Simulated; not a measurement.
# The vacancy V_N (site 1) in Be3N2 (P6_3/mmc) at charge +2

Aim: the structure, spin and electronic states of V_N (site 1) in Be3N2 (P6_3/mmc) with charge +2. The model is a cell of 120 host atoms with 1 N taken out.

Calculated with an electronic-structure code; plane-wave PAW DFT, PBEsol; relaxation and single points of a defect supercell at fixed charge in a uniform background.

**1. The starting structure**

The cell holds 119 atoms: 72 Be and 47 N. Its edges and angles: a = 9.829 Å, b = 9.829 Å, c = 9.710 Å, α = 90.0°, β = 90.0°, γ = 120.0°. It derives from Be3N2 (space group P6_3/mmc). Nearest the centre at fractional (0.500, 0.500, 0.500): Be42 at 1.81 Å, Be95 at 1.81 Å, Be94 at 1.81 Å, Be70 at 1.81 Å, Be101 at 1.81 Å, Be6 at 1.81 Å, Be103 at 2.43 Å, Be106 at 2.43 Å. The cell carries charge +2.

The host's dielectric constants go in as inputs: (4.54, 4.54, 5.47) for the electrons alone, (11.71, 11.71, 32.82) with the ions, from a response run on this crystal (DFPT, PBEsol) at that run's own cell.

The cell's shortest repeat is 9.7 Å.

Spin is on, and the cell's moment is fixed at 1 μB.

**2. Relaxing the atoms, PBEsol**

Each atom starts 0.05 Å or so off its site in a random direction: a symmetric start keeps its symmetry, and would miss off-centre moves and Jahn–Teller distortions. Forces are taken at one point at (¼, ¼, ¼). The cell holds 2 electrons fewer than the neutral one, with a uniform background that keeps it neutral on the whole. The electron count is odd, so at least one spin is unpaired; this run locks the moment at 1 μB.

Contents of qp2_M1.relax/input.yaml:

```yaml
crystal:
  lattice:
    - [4.25594168, 2.45716908, 0.0]
    - [-4.25594168, 2.45716908, 0.0]
    - [0.0, 0.0, 9.71005664]
  atoms:
    - { symbol: Be, position: [0.0, 0.66666667, 0.07824696] }
    - { symbol: Be, position: [0.33333333, 0.33333333, 0.07824696] }
    - { symbol: Be, position: [0.66666667, 0.0, 0.07824696] }
    - { symbol: Be, position: [0.0, 0.33333333, 0.57824696] }
    - { symbol: Be, position: [0.33333333, 0.0, 0.57824696] }
    - { symbol: Be, position: [0.66666667, 0.66666667, 0.57824696] }
    - { symbol: Be, position: [0.0, 0.33333333, 0.92175304] }
    - { symbol: Be, position: [0.33333333, 0.0, 0.92175304] }
    - { symbol: Be, position: [0.66666667, 0.66666667, 0.92175304] }
    - { symbol: Be, position: [0.0, 0.66666667, 0.42175304] }
    - { symbol: Be, position: [0.33333333, 0.33333333, 0.42175304] }
    - { symbol: Be, position: [0.66666667, 0.0, 0.42175304] }
    - { symbol: Be, position: [0.0, 0.0, 0.25] }
    - { symbol: Be, position: [0.33333333, 0.66666667, 0.25] }
    - { symbol: Be, position: [0.66666667, 0.33333333, 0.25] }
    - { symbol: Be, position: [0.0, 0.0, 0.75] }
    - { symbol: Be, position: [0.33333333, 0.66666667, 0.75] }
    - { symbol: Be, position: [0.66666667, 0.33333333, 0.75] }
    - { symbol: "N", position: [0.0, 0.0, 0.0] }
    - { symbol: "N", position: [0.33333333, 0.66666667, 0.0] }
    - { symbol: "N", position: [0.66666667, 0.33333333, 0.0] }
    - { symbol: "N", position: [0.0, 0.0, 0.5] }
    - { symbol: "N", position: [0.33333333, 0.66666667, 0.5] }
    - { symbol: "N", position: [0.66666667, 0.33333333, 0.5] }
    - { symbol: "N", position: [0.0, 0.66666667, 0.25] }
    - { symbol: "N", position: [0.33333333, 0.33333333, 0.25] }
    - { symbol: "N", position: [0.66666667, 0.0, 0.25] }
    - { symbol: "N", position: [0.0, 0.33333333, 0.75] }
    - { symbol: "N", position: [0.33333333, 0.0, 0.75] }
    - { symbol: "N", position: [0.66666667, 0.66666667, 0.75] }
  supercell: [2, 2, 1]
  defects: [{ vacancy: 111 }]
total_charge: 2
basis:
  ecutwfc: 420
  xc_grid: 2
hamiltonian:
  xc: pbesol
kpoints:
  mp_grid: { grid: [1, 1, 1], shift: [0.25, 0.25, 0.25] }
magnetization:
  spin_polarized: true
  initial_magnetization: 1
  spin_locking: { lock_magnetization: hard }
scf:
  occupations: { method: fixed }
  max_iter: 100
output:
  forces: true
  charged_corrections:
    epsilon: [4.54, 4.54, 5.47]
    static_epsilon: [11.71, 11.71, 32.82]
relax:
  f_tol: 0.02
  max_steps: 80
  random_displacement: { amplitude: 0.05, seed: 2718 }
checkpoint:
  write: "../qp2_M1.relax.run"
  compress: false
  write_wavefunctions: true
  write_every: 100000
```

Command:

```console
> dft run input.yaml --threads 4 --pin off --max-ram 7536MiB --backend cpu --events-out ev --progress --plain --runs-dir out
```

Numbers of over 12 decimals in the logs are rounded to 6 here.

Output:

```text
[... repeated set-up lines and file paths are left out, and long positions are rounded to six places ...]
Engine: dft, aarch64-unknown-linux-gnu
Pseudopotentials: kind: paw
Pseudopotential: Be, paw, valence charge 2, recommended cutoff 420 eV (normal), Be.paw
Pseudopotential: N, paw, valence charge 5, recommended cutoff 420 eV (normal), N.paw
Functional definition: PBEsol
  exchange = pbesol_x
  correlation = pbesol_c
Crystal: 119 atoms, lattice volume = 812.349 Å³
Basis set: ecut = 420 eV, 15933 PW (Γ), exchange–correlation on 144×144×144 points (8 copies of the dense FFT grid, shifted against one another)
Bands: 308, of which v1, the nominal top of the filled ones, is band 189 counted from 1 (188 counted from 0)
Symmetry: 1 space group operations
k-points: 1
Non-local potential: Be, projectors of the file, l = 0: 2, l = 1: 2, l = 2: 1
Non-local potential: N, projectors of the file, l = 0: 2, l = 1: 2, l = 2: 1
PAW form: soft (Blöchl's): semilocal exchange-correlation on the pseudo side does not see the compensation charge
PAW frozen core: Be, regenerated for the run's functional, and the local potential with it (the file was generated under x = pbe(κ = 0.804, μ = 0.219515), c = pbe(β = 0.066725))
PAW frozen core: N, regenerated for the run's functional, and the local potential with it (the file was generated under x = pbe(κ = 0.804, μ = 0.219515), c = pbe(β = 0.066725))
PAW one-centre angular grid: Be, 110 points (default); XC on 64 Gauss nodes
PAW one-centre angular grid: N, 110 points (default); XC on 64 Gauss nodes
Initial density: superposition of atomic densities (chi_scale 0.1, normalization cell, long waves kept (reshape's long-wave potential 0.25 eV rms))
Starting moments: Σ|m| = 1 μB on 119 of 119 sites
Initial wavefunctions: pseudopotential atomic-orbital guess
Functional: x = pbesol(κ = 0.804, μ = 0.123457), c = pbesol(β = 0.046)
SCF iter   1: F=—  HF=-24483.256700 eV  |F-HF|=—  |Δ(HF+E_count)|=         —  Δρ=6.27e-2 (↑6.21e-2 ↓6.27e-2)  dr2=1.51e2  dr2_m=4.87e-2  M=1.000 μB ∫|m|=1.001 μB  β_m=0.30  ethr=3.10e-3  ⟨swp⟩=6.0  Hψ=2266  notcnv=0  defer=232
preconditioner: auto → Resta (q_TF=auto, 2.401 Å⁻¹)  ε∞=3.4  [insulator: Δε(μ)=1.050 eV  Ē_g=16.319 eV  n_scr=198 (ndim 8)  ℏωp=25.3 eV  f_vac=0.000  ε∞_Penn≈3.4]
spin=Collinear: Resta preconditioning applied to the charge; magnetization (m = ρ↑ − ρ↓) channel mixes plain (no charge-response kernel on spin).
SCF iter   2: F=—  HF=-24448.074176 eV  |F-HF|=—  |Δ(HF+E_count)|=    3.52e1  Δρ=3.14e-2 (↑3.14e-2 ↓3.14e-2)  dr2=3.89e1  dr2_m=1.39e-2  M=1.000 μB ∫|m|=1.002 μB  β_m=0.44  ethr=3.10e-3  ⟨swp⟩=2.5  Hψ=1015  notcnv=0  defer=232
SCF iter   3: F=—  HF=-24438.403043 eV  |F-HF|=—  |Δ(HF+E_count)|=    9.67e0  Δρ=1.34e-2 (↑1.27e-2 ↓1.34e-2)  dr2=4.02e0  dr2_m=3.77e-2  M=1.000 μB ∫|m|=1.048 μB  β_m=0.71  ethr=3.10e-3  ⟨swp⟩=2.5  Hψ=873  notcnv=0  defer=234
SCF iter   4: F=—  HF=-24438.085352 eV  |F-HF|=—  |Δ(HF+E_count)|=   3.18e-1  Δρ=7.84e-3 (↑4.44e-3 ↓7.84e-3)  dr2=2.88e0  dr2_m=4.85e-2  M=1.000 μB ∫|m|=1.124 μB  β_m=0.58  ethr=1.07e-3  ⟨swp⟩=4.0  Hψ=954  notcnv=0  defer=235
SCF iter   5: F=—  HF=-24437.768847 eV  |F-HF|=—  |Δ(HF+E_count)|=   3.17e-1  Δρ=1.29e-3 (↑1.12e-3 ↓1.29e-3)  dr2=6.96e-2  dr2_m=1.56e-3  M=1.000 μB ∫|m|=1.104 μB  β_m=0.69  ethr=7.65e-4  ⟨swp⟩=3.0  Hψ=640  notcnv=0  defer=235
SCF iter   6: F=—  HF=-24437.768374 eV  |F-HF|=—  |Δ(HF+E_count)|=   4.72e-4  Δρ=7.70e-4 (↑5.49e-4 ↓7.70e-4)  dr2=1.85e-2  dr2_m=4.01e-4  M=1.000 μB ∫|m|=1.114 μB  β_m=0.66  ethr=1.85e-5  ⟨swp⟩=3.0  Hψ=827  notcnv=0  defer=235
SCF iter   7: F=—  HF=-24437.767529 eV  |F-HF|=—  |Δ(HF+E_count)|=   8.45e-4  Δρ=4.50e-4 (↑2.29e-4 ↓4.50e-4)  dr2=6.45e-3  dr2_m=1.86e-4  M=1.000 μB ∫|m|=1.117 μB  β_m=0.58  ethr=4.92e-6  ⟨swp⟩=2.0  Hψ=688  notcnv=0  defer=235
SCF iter   8: F=—  HF=-24437.766936 eV  |F-HF|=—  |Δ(HF+E_count)|=   5.93e-4  Δρ=1.12e-4 (↑1.05e-4 ↓1.12e-4)  dr2=2.88e-4  dr2_m=5.91e-6  M=1.000 μB ∫|m|=1.118 μB  β_m=0.61  ethr=1.71e-6  ⟨swp⟩=1.5  Hψ=539  notcnv=0  defer=235
SCF iter   9: F=—  HF=-24437.766981 eV  |F-HF|=—  |Δ(HF+E_count)|=   4.49e-5  Δρ=4.41e-5 (↑4.13e-5 ↓4.41e-5)  dr2=4.90e-5  dr2_m=8.04e-7  M=1.000 μB ∫|m|=1.118 μB  β_m=0.65  ethr=7.63e-8  ⟨swp⟩=2.0  Hψ=680  notcnv=0  defer=235
SCF iter  10: F=—  HF=-24437.766993 eV  |F-HF|=—  |Δ(HF+E_count)|=   1.27e-5  Δρ=1.14e-5 (↑1.07e-5 ↓1.14e-5)  dr2=4.23e-6  dr2_m=7.07e-8  M=1.000 μB ∫|m|=1.119 μB  β_m=0.66  ethr=2.65e-9  ⟨swp⟩=3.0  Hψ=1362  notcnv=0
SCF iter  11: F=-24437.766993 eV  HF=-24437.766994 eV  |F-HF|=2.38e-7  |Δ(HF+E_count)|=   3.33e-7  Δρ=4.94e-6 (↑3.22e-6 ↓4.94e-6)  dr2=5.12e-7  dr2_m=2.65e-8  M=1.000 μB ∫|m|=1.119 μB  ethr=1.12e-9  ⟨swp⟩=2.0  Hψ=1001  notcnv=0
SCF 1 converged in 11 iterations: F = -24437.766993 eV  dr2 = 5.12e-7
  greatest PAW one-centre occupation: 0.789 electrons in one spin orbital (limit 2), on the N atom at site 26 (counted from 0), in its partial waves of l = 0
relax step   1: F+E_penalty+E_count = -24437.76699347 eV  Δ(F+E_penalty+E_count) = +0.000e0 eV  max|allowed force component| = 2.118e0 eV/Å  Δτ_max = 0.0000 Å  (11 SCF iters, dr2 threshold 1.00e-5 eV, accepted)
[... the SCF cycles and remarks between the steps are left out from here to the last step ...]
relax step   2: F+E_penalty+E_count = -24440.04149949 eV  Δ(F+E_penalty+E_count) = -2.275e0 eV  max|allowed force component| = 1.441e0 eV/Å  Δτ_max = 0.0877 Å  (12 SCF iters, dr2 threshold 1.00e-4 eV, accepted)
relax step   3: F+E_penalty+E_count = -24441.82841603 eV  Δ(F+E_penalty+E_count) = -1.787e0 eV  max|allowed force component| = 6.791e-1 eV/Å  Δτ_max = 0.1950 Å  (7 SCF iters, dr2 threshold 1.00e-4 eV, accepted)
relax step   4: F+E_penalty+E_count = -24442.01211300 eV  Δ(F+E_penalty+E_count) = -1.837e-1 eV  max|allowed force component| = 1.382e-1 eV/Å  Δτ_max = 0.0316 Å  (5 SCF iters, dr2 threshold 1.00e-4 eV, accepted)
relax step   5: F+E_penalty+E_count = -24442.04585854 eV  Δ(F+E_penalty+E_count) = -3.375e-2 eV  max|allowed force component| = 3.794e-2 eV/Å  Δτ_max = 0.0498 Å  (6 SCF iters, dr2 threshold 1.19e-6 eV, accepted)
SCF iter   1: F=—  HF=-24442.046943 eV  |F-HF|=—  |Δ(HF+E_count)|=         —  Δρ=1.36e-4 (↑1.34e-4 ↓1.36e-4)  dr2=9.07e-4  dr2_m=5.12e-7  M=1.000 μB ∫|m|=1.033 μB  β_m=0.30  ethr=2.16e-6  ⟨swp⟩=5.0  Hψ=1145  notcnv=0  defer=235
SCF iter   2: F=—  HF=-24442.046797 eV  |F-HF|=—  |Δ(HF+E_count)|=   1.47e-4  Δρ=9.03e-5 (↑8.94e-5 ↓9.03e-5)  dr2=3.69e-4  dr2_m=2.65e-7  M=1.000 μB ∫|m|=1.033 μB  β_m=0.56  ethr=2.41e-7  ⟨swp⟩=1.0  Hψ=632  notcnv=0  defer=235
SCF iter   3: F=—  HF=-24442.046696 eV  |F-HF|=—  |Δ(HF+E_count)|=   1.01e-4  Δρ=1.90e-5 (↑1.88e-5 ↓1.90e-5)  dr2=1.15e-5  dr2_m=1.50e-8  M=1.000 μB ∫|m|=1.033 μB  β_m=0.59  ethr=9.79e-8  ⟨swp⟩=2.0  Hψ=670  notcnv=0  defer=228
SCF iter   4: F=—  HF=-24442.046605 eV  |F-HF|=—  |Δ(HF+E_count)|=   9.06e-5  Δρ=6.20e-6 (↑6.20e-6 ↓6.18e-6)  dr2=1.24e-6  dr2_m=1.89e-9  M=1.000 μB ∫|m|=1.033 μB  β_m=0.70  ethr=3.06e-9  ⟨swp⟩=2.0  Hψ=652  notcnv=0  defer=228
SCF iter   5: F=-24442.046605 eV  HF=-24442.046605 eV  |F-HF|=1.04e-8  |Δ(HF+E_count)|=   2.95e-7  Δρ=1.18e-6 (↑1.14e-6 ↓1.18e-6)  dr2=2.90e-8  dr2_m=1.12e-10  M=1.000 μB ∫|m|=1.033 μB  ethr=2.65e-11  ⟨swp⟩=2.0  Hψ=1669  notcnv=0
SCF 6 converged in 5 iterations: F = -24442.046605 eV  dr2 = 2.90e-8
relax step   6: F+E_penalty+E_count = -24442.04660493 eV  Δ(F+E_penalty+E_count) = -7.464e-4 eV  max|allowed force component| = 5.394e-3 eV/Å  Δτ_max = 0.0059 Å  (5 SCF iters, accepted)
NSCF: frozen V_eff on 1 k-points
the band table was solved once a step of the walk had ended and its energy, with any forces and stress, was formed, with the checks that follow a solve (3337 applications of the Hamiltonian). They found nothing against the state; [...]
SCF converged after 5 iterations
Magnetization: 1.0000 μB (189.0000 up, 188.0000 down)
Absolute magnetization: 1.0340 μB (∫|ρ↑−ρ↓|, with the PAW one-centre terms)
Spin contamination: 0.0022 ħ² per cell (⟨S²⟩ above its minimum at these occupations)
Per-site moments (μB) at R_I (Å): [(4.375903786905285e-5, 0.686216), (-1.048989808715973e-5, 0.685375), (4.348047201116402e-5, 0.686196), [... 116 left out ...]
Free energy (F): -24442.046605 eV
Harris-Foulkes:  -24442.046605 eV  (|F-HF|=1.04e-8)
Internal energy: -24442.046605 eV  (E = F + TS)
E sigma→0 (E₀):  -24442.046605 eV
Fermi energy:    8.407381 (↑ 8.407381, ↓ 7.529008) eV
--- Per-component energies (eV) ---
  E_band       = 619.771199
  E_kinetic    = 7806.182131
  E_local      = -9933.392284  (includes V_loc(G=0)·N_el)
  E_nonlocal   = 2472.874947
  E_hartree    = 3212.866977
  E_xc         = -4255.264080
  E_vxc        = -5130.421243  (∫ρ·V_xc dr)
  E_paw        = -9897.280273  (= ΣΔE_a)
  E_vpaw       = -1021.212098  (= ΣTr[D̂ρ^β])
  E_aug_tail   = 0.004536  (compensation charges beyond the density's cutoff)
  E_ewald      = -13850.045460
  E_core_change = 2.006900  (= ΣΔE_core)
  E_smearing   = -0.000000  (= −TS)
  E_closure    = -0.000000  (closes the sum)
  E_deformation_potential = 37.102735  (in the stress; not in F)
  Σ components = -24442.046605   (vs F -24442.046605, Δ=0.00e0)
--- Forces (eV/Å), atoms counted from 1 ---
  atom   1  Be    -0.00083938    -0.00130048    -0.00024338
  atom   2  Be     0.00014794    -0.00011522    -0.00181785
  [... 3 atoms left out ...]
  atom   6  Be     0.00100690     0.00040908    -0.00086993
  [... 35 atoms left out ...]
  atom  42  Be    -0.00436127    -0.00127069    -0.00004336
  [... 11 atoms left out ...]
  atom  54  N      0.00133548    -0.00060968    -0.00009158
  [... 15 atoms left out ...]
  atom  70  Be    -0.00144714    -0.00157225     0.00066524
  [... 12 atoms left out ...]
  atom  83  N      0.00055686    -0.00019937     0.00007753
  [... 10 atoms left out ...]
  atom  94  Be    -0.00304465     0.00292537     0.00173660
  atom  95  Be     0.00348925     0.00201237     0.00024415
  [... 5 atoms left out ...]
  atom 101  Be     0.00083634     0.00385415    -0.00236501
  [... 1 atom left out ...]
  atom 103  Be     0.00059552     0.00034168    -0.00110989
  [... 2 atoms left out ...]
  atom 106  Be     0.00022213     0.00031745     0.00251197
  [... 13 atoms left out ...]
  max |Σ_I F_I| component: 1.27e-5 eV/Å
--- Charged-cell corrections in eV (Makov–Payne, q = +2.000 e, ε = [11.710, 11.710, 32.820]) ---
  F (periodic)     = -24442.046605  (uncorrected; the corrections below are reported, never added to it)
  E_corr1          = +0.497151  (monopole, q²α_M/2ε̄L, of the cell on which ε is isotropic)
  F Makov-Payne    = -24441.549453  (F + E_corr1; no measured alignment; for a localised charge, not one spread in a band: unchecked)
  no potential alignment in this run, which stands beside a crystal: run the host's input off dft write-host-input, and read the two finished runs by dft place-levels (neither reads a slab, a wire or a sheet, whose cell leaves a vacuum)
--- Band table (eV) ---
  k-point 0 ↑: bands = ["-8.2742", "-8.0086", "-8.0062", "-7.9107", [... 300 left out ...] "19.3887", "19.4164", "19.4342", "19.4475"]
  k-point 0 ↓: bands = ["-8.2657", "-7.9983", "-7.9977", "-7.8992", [... 300 left out ...] "19.3992", "19.4339", "19.4568", "19.4579"]
--- Relaxed structure (6 steps of the walk, 6 accepted, 0 SCFs on fresh bases) ---
  F+E_penalty+E_count = -24442.04660493 eV   max|allowed force component| = 5.394e-3 eV/Å
  atoms:
    - { symbol: Be, position: [-0.000704, 0.332968, 0.078196] }
    - { symbol: Be, position: [0.165650, 0.165611, 0.076795] }
    [... 3 atoms left out ...]
    - { symbol: Be, position: [0.309721, 0.309705, 0.584502] }
    [... 35 atoms left out ...]
    - { symbol: Be, position: [0.309940, 0.500294, 0.416335] }
    [... 11 atoms left out ...]
    - { symbol: N, position: [0.334697, 0.665632, 0.500461] }
    [... 15 atoms left out ...]
    - { symbol: Be, position: [0.500325, 0.309710, 0.416299] }
    [... 12 atoms left out ...]
    - { symbol: N, position: [0.665726, 0.334584, 0.500361] }
    [... 10 atoms left out ...]
    - { symbol: Be, position: [0.500137, 0.690388, 0.584412] }
    - { symbol: Be, position: [0.690454, 0.499920, 0.584430] }
    [... 5 atoms left out ...]
    - { symbol: Be, position: [0.690617, 0.690461, 0.416297] }
    [... 1 atom left out ...]
    - { symbol: Be, position: [0.500246, 0.500142, 0.251128] }
    [... 2 atoms left out ...]
    - { symbol: Be, position: [0.500167, 0.500070, 0.749649] }
    [... 13 atoms left out ...]
```

It took 3.2 min on 4 threads of Arm Neoverse V1, shared host; peak memory 2.9 GiB; 13 min of CPU time.

Relaxation path:

```csv
step,energy less that of the first step (eV),largest force component (eV/Å)
1,0.0000,2.1180
2,-2.2745,1.4406
3,-4.0614,0.6791
4,-4.2451,0.1382
5,-4.2789,0.0379
6,-4.2796,0.0054
```

The atoms that moved most (Å, from the sites as typed, ahead of the random displacement, the mean shift of all atoms taken out):

| atom | dx | dy | dz | length |
| --- | --- | --- | --- | --- |
| Be6 | -0.001 | -0.234 | 0.057 | 0.241 |
| Be70 | 0.203 | -0.116 | -0.057 | 0.241 |
| Be101 | 0.000 | 0.233 | -0.057 | 0.240 |
| Be42 | -0.203 | -0.115 | -0.056 | 0.240 |
| Be95 | 0.202 | 0.115 | 0.056 | 0.239 |
| Be94 | -0.202 | 0.116 | 0.056 | 0.239 |
| Be45 | -0.009 | 0.014 | -0.067 | 0.069 |
| Be17 | -0.017 | -0.001 | 0.066 | 0.068 |

The largest force component ends at 0.0054 eV/Å, within the tolerance of 0.02 eV/Å. The energy fell by 4.28 eV, counted from the randomly displaced start.

The atoms nearest to the centre after the run:

| atom | distance (Å) |
| --- | --- |
| Be42 | 2.038 |
| Be70 | 2.041 |
| Be101 | 2.042 |
| Be94 | 2.042 |
| Be6 | 2.042 |
| Be95 | 2.044 |
| Be103 | 2.417 |
| Be106 | 2.424 |

(Part 1 of 2 ends here.)

[Logs are printed without paths, hosts, clocks, repeated set-up lines and the standing remarks that a program may print on its own settings, such as how far it seeks lower states.]

[Hosts, paths, dates, database ids (printed as entryN), source tags and the programs' standing remarks are cut or masked in the printed files.]

[A defect's name tells the site on which it was built; relaxed atoms can leave that site.]

[For some hosts the program warned that the k-mesh of the response run may be too coarse for force constants and the static dielectric constant; such warnings are not shown here.]
